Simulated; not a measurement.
# One crystal, many levels of theory: Te2Mo (layers cut from the bulk crystal)

Aim: the gap of Te2Mo (layers cut from the bulk crystal) at several levels of theory on one structure, with the time that each takes.

Program: an electronic-structure code. Level of theory: density functionals, hybrids and G0W0, plane waves, PAW. Results are calculated unless marked as measured.

## 1. Set-up

The cell holds 3 atoms: 2 Te and 1 Mo. Its edges and angles: a = 3.444 Å, b = 3.444 Å, c = 30.500 Å, α = 90.0°, β = 90.0°, γ = 120.0°. It derives from Te2Mo. Vacuum lies along c.

The structure was relaxed with PBEsol-D3(BJ). In the band run's own cell and settings the largest force is 0.09 eV/Å. The runs that relaxed it are not among those shown. Spin-orbit coupling is left out unless a step names it. The Coulomb interaction is cut off across the vacuum.

The logs state that the PAW files were generated under PBE.

## 2. PBEsol on the 6×6×1 mesh

Levels along a band path and on the mesh show where this functional puts the band edges.

This step: DFT, PBEsol, plane waves, PAW; PAW set soft_1.

input.yaml

```yaml
crystal:
  lattice:
    - [3.4443672281, 0.0, 0.0]
    - [-1.722183614, 2.9829095195, 0.0]
    - [0.0, 0.0, 30.5]
  atoms:
    - { symbol: Te, position: [0.3333333333, 0.6666666667, 0.4404721639] }
    - { symbol: Mo, position: [0.6666666667, 0.3333333333, 0.5] }
    - { symbol: Te, position: [0.3333333333, 0.6666666667, 0.5595278361] }
  periodic: [true, true, false]
kpoints:
  mp_grid: { grid: [6, 6, 1] }
  band_path:
    path:
      - [0, 0, 0]
      - [0.5, 0, 0]
      - [0.3333333333333, 0.3333333333333, 0]
      - [0, 0, 0]
    npoints: 10
hamiltonian:
  xc: pbesol
  pseudopotentials: { kind: paw, paw: { folder: soft_1 }, xc_functional: pbe }
scf:
  occupations: { method: fermi_dirac, width: 0.02 }
  n_extra_bands: 5
output:
  eigenvalues: true
  forces: true
  stress: true
  write_density: true
  write_potential: true
  elf: true
  volumetric_format: npy
```

On the command line:

```bash
> dft run input.yaml --threads 2 --pin off --max-ram 73728MiB --backend cuda --events-out ev --progress --plain --runs-dir out --devices 1 --max-vram 13GiB
```

Numbers of over 12 decimals in the logs are rounded to 6 here.

What it wrote:

```text
scf.n_extra_bands = 5 over 23 filled bands (N_el = 46.0): the run solves 28 bands
GPUs: using 1 of 1 available (devices: 1).
Engine: dft, x86_64-unknown-linux-gnu
Pseudopotentials: kind: paw
Pseudopotential: Te, paw, valence charge 16, recommended cutoff 420 eV (normal), soft_1/Te.paw
Pseudopotential: Mo, paw, valence charge 14, recommended cutoff 420 eV (normal), soft_1/Mo.paw
Functional definition: PBEsol
  exchange = pbesol_x
  correlation = pbesol_c
device memory: the entry about to start is reckoned to put 3.0 GiB on a device that reports 39.1 GiB free (of which the cap on the GPU budget leaves the run 13.0 GiB)
GPU FFT provider: cuFFT
GPU libraries: cuBLAS 13.8.2, cuFFT 12.4.0, cuSOLVER 12.3.4
Crystal: 3 atoms, lattice volume = 313.364 Å³
Basis set: ecut = 420 eV, 6089 PW (Γ), exchange–correlation on 48×48×432 points (8 copies of the dense FFT grid, shifted against one another)
Bands: 28, of which v1, the nominal top of the filled ones, is band 23 counted from 1 (22 counted from 0)
Symmetry: 12 space group operations
Space group: P-6m2 (ITA 187), of the structure as read, at distance tolerance 6.8e-5 Å
k-points: 7 of 36 (time reversal used)
Non-local potential: Te, projectors of the file, l = 0: 2, l = 1: 2, l = 2: 2, l = 3: 1
Non-local potential: Mo, projectors of the file, l = 0: 3, l = 1: 2, l = 2: 2, l = 3: 1
PAW form: soft (Blöchl's): semilocal exchange-correlation on the pseudo side does not see the compensation charge
PAW frozen core: Te, regenerated for the run's functional, and the local potential with it (the file was generated under x = pbe(κ = 0.804, μ = 0.219515), c = pbe(β = 0.066725))
PAW frozen core: Mo, regenerated for the run's functional, and the local potential with it (the file was generated under x = pbe(κ = 0.804, μ = 0.219515), c = pbe(β = 0.066725))
PAW one-centre angular grid: Te, 590 points (default); XC on 64 Gauss nodes
PAW one-centre angular grid: Mo, 590 points (default); XC on 64 Gauss nodes
Initial density: superposition of atomic densities (neutral atoms: chi_scale 0, normalization atom)
Initial wavefunctions: pseudopotential atomic-orbital guess
GPU buffer pool allocated for 124416 grid points (all kernels)
GPU transforms: local potential and band sums: pruned to the plane-wave sphere, on 24×24×216
Functional: x = pbesol(κ = 0.804, μ = 0.123457), c = pbesol(β = 0.046)
SCF iter   1: F=—  HF=-18702.206898 eV  |F-HF|=—  |Δ(HF+E_count)|=         —  Δρ=2.38e-2  dr2=2.43e0  ethr=3.10e-3  ⟨swp⟩=18.9  Hψ=1651  notcnv=0
preconditioner: auto → Resta (q_TF=auto, 1.982 Å⁻¹)  ε∞=2.3  [insulator: Δε(μ)=1.370 eV  Ē_g=7.879 eV  σ=0.020 eV  W_gap=1.00  n_scr=18 (ndim 8)  ℏωp=8.9 eV  f_vac=0.739  D(μ)=0.00/eV (n_scr^D=0)  ε∞_Penn≈2.3  vacuum switching on, ρ_ref=4.5e-3 e/Å³]
SCF iter   2: F=—  HF=-18701.646568 eV  |F-HF|=—  |Δ(HF+E_count)|=   5.60e-1  Δρ=1.13e-2  dr2=1.44e0  ethr=3.10e-3  ⟨swp⟩=3.9  Hψ=444  notcnv=0  defer=7
SCF iter   3: F=—  HF=-18701.574894 eV  |F-HF|=—  |Δ(HF+E_count)|=   7.17e-2  Δρ=1.06e-2  dr2=8.65e-1  ethr=3.10e-3  ⟨swp⟩=3.4  Hψ=318  notcnv=0  defer=7
SCF iter   4: F=—  HF=-18701.471530 eV  |F-HF|=—  |Δ(HF+E_count)|=   1.03e-1  Δρ=3.48e-3  dr2=4.33e-2  ethr=1.88e-3  ⟨swp⟩=2.6  Hψ=301  notcnv=0  defer=7
SCF iter   5: F=—  HF=-18701.471097 eV  |F-HF|=—  |Δ(HF+E_count)|=   4.33e-4  Δρ=1.33e-3  dr2=6.98e-3  ethr=9.41e-5  ⟨swp⟩=3.6  Hψ=466  notcnv=0  defer=7
SCF iter   6: F=—  HF=-18701.469967 eV  |F-HF|=—  |Δ(HF+E_count)|=   1.13e-3  Δρ=5.55e-4  dr2=1.07e-3  ethr=1.52e-5  ⟨swp⟩=3.0  Hψ=326  notcnv=0  defer=7
SCF iter   7: F=—  HF=-18701.469837 eV  |F-HF|=—  |Δ(HF+E_count)|=   1.30e-4  Δρ=1.66e-4  dr2=1.00e-4  ethr=2.33e-6  ⟨swp⟩=2.4  Hψ=302  notcnv=0  defer=7
SCF iter   8: F=—  HF=-18701.469926 eV  |F-HF|=—  |Δ(HF+E_count)|=   8.96e-5  Δρ=1.35e-5  dr2=5.68e-7  ethr=2.17e-7  ⟨swp⟩=3.1  Hψ=375  notcnv=0  defer=7
SCF iter   9: F=-18701.469926 eV  HF=-18701.469926 eV  |F-HF|=3.70e-9  |Δ(HF+E_count)|=   6.84e-8  Δρ=3.46e-6  dr2=2.60e-8  ethr=2.17e-10  ⟨swp⟩=30.0  Hψ=2469  notcnv=0
SCF 1 converged in 9 iterations: F = -18701.469926 eV  dr2 = 2.60e-8
[...]
device memory: the entry about to start is reckoned to put 2.6 GiB on a device that reports 37.7 GiB free (of which the cap on the GPU budget leaves the run 13.0 GiB)
NSCF: frozen V_eff on 31 k-points, pencils in batches of 32, up to order 124
SCF converged after 9 iterations
Free energy (F): -18701.469926 eV
Harris-Foulkes:  -18701.469926 eV  (|F-HF|=3.70e-9)
Internal energy: -18701.469926 eV  (E = F + TS)
E sigma→0 (E₀):  -18701.469926 eV
Fermi energy:    -4.259738 eV
--- Per-component energies (eV) ---
  E_band       = -1361.408714
  E_kinetic    = 770.946826
  E_local      = -111647.043088  (includes V_loc(G=0)·N_el)
  E_nonlocal   = 289.550342
  E_hartree    = 55303.138500
  E_xc         = -419.216151
  E_vxc        = -424.319749  (∫ρ·V_xc dr)
  E_paw        = -12343.725218  (= ΣΔE_a)
  E_vpaw       = -956.805346  (= ΣTr[D̂ρ^β])
  E_aug_tail   = 0.000223  (compensation charges beyond the density's cutoff)
  E_ewald      = 49343.919717
  E_core_change = 0.958922  (= ΣΔE_core)
  E_smearing   = -0.000000  (= −TS)
  E_closure    = 0.000000  (closes the sum)
  Σ components = -18701.469926   (vs F -18701.469926, Δ=0.00e0)
--- Forces (eV/Å), atoms counted from 1 ---
  atom   1  Te     0.00000000     0.00000000    -0.08874259
  atom   2  Mo    -0.00000000    -0.00000000     0.00000000
  atom   3  Te     0.00000000     0.00000000     0.08874259
  max |Σ_I F_I| component: 1.39e-17 eV/Å
--- 2D stress c σ (N/m, compression-positive) ---
        1.755582      -0.000000       0.000000
       -0.000000       1.755582       0.000000
        0.000000       0.000000       0.000000
  P = ½ c Tr σ = 1.7556 N/m
--- Band table (eV; the first three rows and the last of 7) ---
  k-point 0: bands = [... 19 lower, -6.4574, -5.6457, -5.6457, -5.5904, -1.4520 (-1.4520°), -1.4520 (-1.4520°), -1.1561, -1.1561, ... 1 higher]
  k-point 1: bands = [... 19 lower, -6.1190, -6.1153, -5.7208, -5.6159, -2.8111, -2.5078, -1.9311, -1.2181, ... 1 higher]
  k-point 2: bands = [... 19 lower, -6.8615, -6.4918, -5.9760, -5.3584, -3.4013, -2.9340, -2.1080, -1.0166, ... 1 higher]
  k-point 6: bands = [... 19 lower, -8.0628, -7.8258, -6.7358, -4.8843, -3.5648, -3.1101, -2.1081, -0.4678, ... 1 higher]
  ° read free of the cell's end (the report's vacuum.weakly_bound_levels)
```

Elapsed: 7.8 s, on 1 × NVIDIA H100 80GB HBM3 (shared by 6 runs) with 2 threads of AMD EPYC 7R13 (Zen 3), shared host; peak memory 1 GiB; 4.7 s of CPU time.

Numbers from this step:

```yaml
filled_bands: 23
gap: 1.209 eV
valence_top_at: K
conduction_bottom_at: k = (0.200, 0.200, 0.000)
least_direct_gap: 1.319 eV
cell_height: 30.50 Å
thickness_between_outer_atoms: 3.631 Å
ionisation_potential_top_face: 4.884 eV
electron_affinity_top_face: 3.675 eV
```

Over mesh and path the gap is 1.209 eV, from k = (0.333, 0.333, 0.000) to k = (0.200, 0.200, 0.000). The least direct gap found is 1.319 eV, at k = (0.333, 0.333, 0.000). On the 6×6×1 mesh alone the same run gives 1.271 eV, so that mesh misses an edge of PBEsol: 1.271 − 1.209 = +0.062 eV.

## 3. PBEsol+SOC on the 6×6×1 mesh

This run has two-component orbitals with spin-orbit coupling.

This step: DFT, PBEsol with spin-orbit coupling, plane waves, PAW; PAW set soft_1.

input.yaml, the sections that differ from step 2:

```yaml
kpoints:
  mp_grid: { grid: [6, 6, 1] }
  band_path:
    path:
      - [0.0, 0.0, 0.0]
      - [0.5, 0.0, 0.0]
      - [0.3333333333, 0.3333333333, 0.0]
      - [0.2, 0.2, 0.0]
    npoints: 1
hamiltonian:
  xc: pbesol
  pseudopotentials: { kind: paw_fr, paw: { folder: soft_1 }, xc_functional: pbe }
scf:
  occupations: { method: fermi_dirac, width: 0.02 }
  n_extra_bands: 10
magnetization:
  noncollinear: true
  spin_orbit: true
# crystal, output: as in step 2
```

What it wrote:

```text
[...]
GPUs: using 1 of 1 available (devices: 1).
[...]
non-collinear run that drives no moment, with spin-orbit: no starting moment large enough to seed its density (crystal.atoms[].spin), no starting occupations that ask for one, no magnetisation constraint and no magnetic field, so the semilocal B_xc is pinned to zero
[...]
GPU FFT provider: cuFFT
GPU libraries: cuBLAS 13.8.2, cuFFT 12.4.0, cuSOLVER 12.3.4
Crystal: 3 atoms, lattice volume = 313.364 Å³
Basis set: ecut = 420 eV, 6089 PW (Γ), exchange–correlation on 48×48×432 points (8 copies of the dense FFT grid, shifted against one another)
Bands: 56, of which v1, the nominal top of the filled ones, is band 46 counted from 1 (45 counted from 0)
Symmetry: 12 space group operations + 12 with time reversal
[...]
k-points: 7 of 36 (time reversal used)
[...]
atom   1  Te     0.00000000     0.00000000    -0.10179690
  atom   2  Mo    -0.00000000    -0.00000000     0.00000000
  atom   3  Te    -0.00000000     0.00000000     0.10179690
  max |Σ_I F_I| component: 4.16e-17 eV/Å
--- 2D stress c σ (N/m, compression-positive) ---
        1.810302      -0.000000       0.000000
       -0.000000       1.810302       0.000000
        0.000000       0.000000       0.000000
  P = ½ c Tr σ = 1.8103 N/m
--- Band table (eV; the first three rows and the last of 7) ---
  k-point 0: bands = [... 42 lower, -5.5157, -5.5157, -5.4807, -5.4807, -1.8064 (-1.8064°), -1.8064 (-1.8064°), -1.4895 (-1.4895°), -1.4895 (-1.4895°), ... 6 higher]
  k-point 1: bands = [... 42 lower, -5.7034, -5.7034, -5.5278, -5.5278, -2.8289, -2.8289, -2.5212, -2.5212, ... 6 higher]
  k-point 2: bands = [... 42 lower, -5.9568, -5.9568, -5.3191, -5.3191, -3.3832, -3.3832, -2.9283, -2.9283, ... 6 higher]
  k-point 6: bands = [... 42 lower, -6.7380, -6.7106, -4.9714, -4.7558, -3.5731, -3.5349, -3.1225, -3.0518, ... 6 higher]
  ° read free of the cell's end (the report's vacuum.weakly_bound_levels)
[key lines of the parts left out:]
SCF converged after 9 iterations
Magnetization: |M| = 0.0000 μB,  M = (+0.0000, +0.0000, +0.0000) μB
Free energy (F): -18707.911015 eV
Fermi energy:    -4.207315 eV
```

Elapsed: 6.5 s, on 1 × NVIDIA H100 80GB HBM3 (shared by 6 runs) with 2 threads; peak memory 1.2 GiB; 5.2 s of CPU time.

This step gave:

* gap: 1.092 eV
* valence top at: K
* conduction bottom at: k = (0.200, 0.200, 0.000)
* least direct gap: 1.183 eV
* cell height: 30.50 Å
* thickness between outer atoms: 3.631 Å
* ionisation potential (top face): 4.756 eV
* electron affinity (top face): 3.663 eV

Over mesh and listed points the gap is 1.092 eV, from k = (0.333, 0.333, 0.000) to k = (0.200, 0.200, 0.000). The least direct gap found is 1.183 eV, at k = (0.333, 0.333, 0.000). On the 6×6×1 mesh alone the same run gives 1.120 eV, so that mesh misses an edge of PBEsol+SOC: 1.120 − 1.092 = +0.028 eV. PBEsol+SOC against PBEsol: 1.092 − 1.209 = −0.117 eV, with the same mesh, set of files (read in its fully relativistic form for the spin-orbit run) and cutoff, and both edges at the same k points. The spin-orbit run sees mesh and listed points alone, so its gap is an upper bound: the coupling can move an edge off these points, the more so as this crystal has no centre of inversion, and the change over the zone, its sign included where it is small, is not known. The program's warnings for this run: xc potential rough in thin density.

## 4. HSE06 on the 6×6×1 mesh

HSE06 mixes in a quarter of exact exchange at short range.

This step: DFT, HSE06, plane waves, PAW; PAW set soft_1.

input.yaml, the sections that differ from step 3:

```yaml
hamiltonian:
  xc: hse06
  pseudopotentials: { kind: paw, paw: { folder: soft_1 } }
scf:
  occupations: { method: fixed }
  n_extra_bands: 5
output:
  eigenvalues: true
  write_density: true
  write_potential: true
  elf: true
  volumetric_format: npy
# crystal, kpoints: as in step 3
# magnetization: removed
```

What it wrote:

```text
[...]
GPUs: using 1 of 1 available (devices: 1).
[...]
davidson cushion auto → on  (no smearing: the cushion is to keep the highest requested band from converging to the state above it; pin scf.eigensolver.cushion to override)
[...]
GPU FFT provider: cuFFT
GPU libraries: cuBLAS 13.8.2, cuFFT 12.4.0, cuSOLVER 12.3.4
Crystal: 3 atoms, lattice volume = 313.364 Å³
Basis set: ecut = 420 eV, 6089 PW (Γ)
[...]
k-point 0: bands = [... 19 lower, -7.0221, -6.0303, -6.0303, -5.9363, -1.0891, -1.0891, -0.7448, -0.7448, ... 1 higher]
  k-point 1: bands = [... 19 lower, -6.6220, -6.5685, -6.1515, -5.9778, -2.5225, -2.1847, -1.6115, -0.8097, ... 1 higher]
  k-point 2: bands = [... 19 lower, -7.4143, -7.0172, -6.3928, -5.7481, -3.1506, -2.7000, -1.7527, -0.5664, ... 1 higher]
  k-point 6: bands = [... 19 lower, -8.7182, -8.5151, -7.3225, -5.1391, -3.3395, -2.8477, -1.7374, 0.0854, ... 1 higher]
  the weakly bound empty levels are not read free of the cell's end (exact_exchange)
[key lines of the parts left out:]
Free energy (F): -18927.760718 eV
Fermi energy:    -5.139093 eV
```

Elapsed: 18 s, on 1 × NVIDIA H100 80GB HBM3 (shared by 6 runs) with 2 threads; peak memory 1.6 GiB; 21 s of CPU time.

Numbers from this step:

```
gap                             : 1.653 eV
valence top at                  : K
conduction bottom at            : k = (0.200, 0.200, 0.000)
least direct gap                : 1.800 eV
ionisation potential (top face) : 5.139 eV
electron affinity (top face)    : 3.486 eV
exact-exchange fraction         : 0.25
```

Over mesh and listed points the gap is 1.653 eV, from k = (0.333, 0.333, 0.000) to k = (0.200, 0.200, 0.000). The least direct gap found is 1.800 eV, at k = (0.333, 0.333, 0.000). On the 6×6×1 mesh alone the same run gives 1.730 eV, so that mesh misses an edge of HSE06: 1.730 − 1.653 = +0.077 eV. HSE06 against PBEsol: 1.653 − 1.209 = +0.444 eV, with the same mesh, files and cutoff, and both edges at the same k points. The program's warnings for this run: xc potential rough in thin density.

[end of part 1 of 2]

[Paths, hosts, dates, memory and timing lines, banners, echoed tables and standing remarks are left out of the program output.]

[Logs are printed without paths, hosts, clocks, repeated set-up lines and the standing remarks that a program may print on its own settings, such as how far it seeks lower states.]

[Runs of the session that timed out or met a known fault of the program may be left out.]

[Cells called generated may have been cut or substituted from an entry of the Crystallography Open Database or the Materials Project.]

[Hosts, paths, dates, database ids (printed as entryN), source tags and the programs' standing remarks are cut or masked in the printed files.]
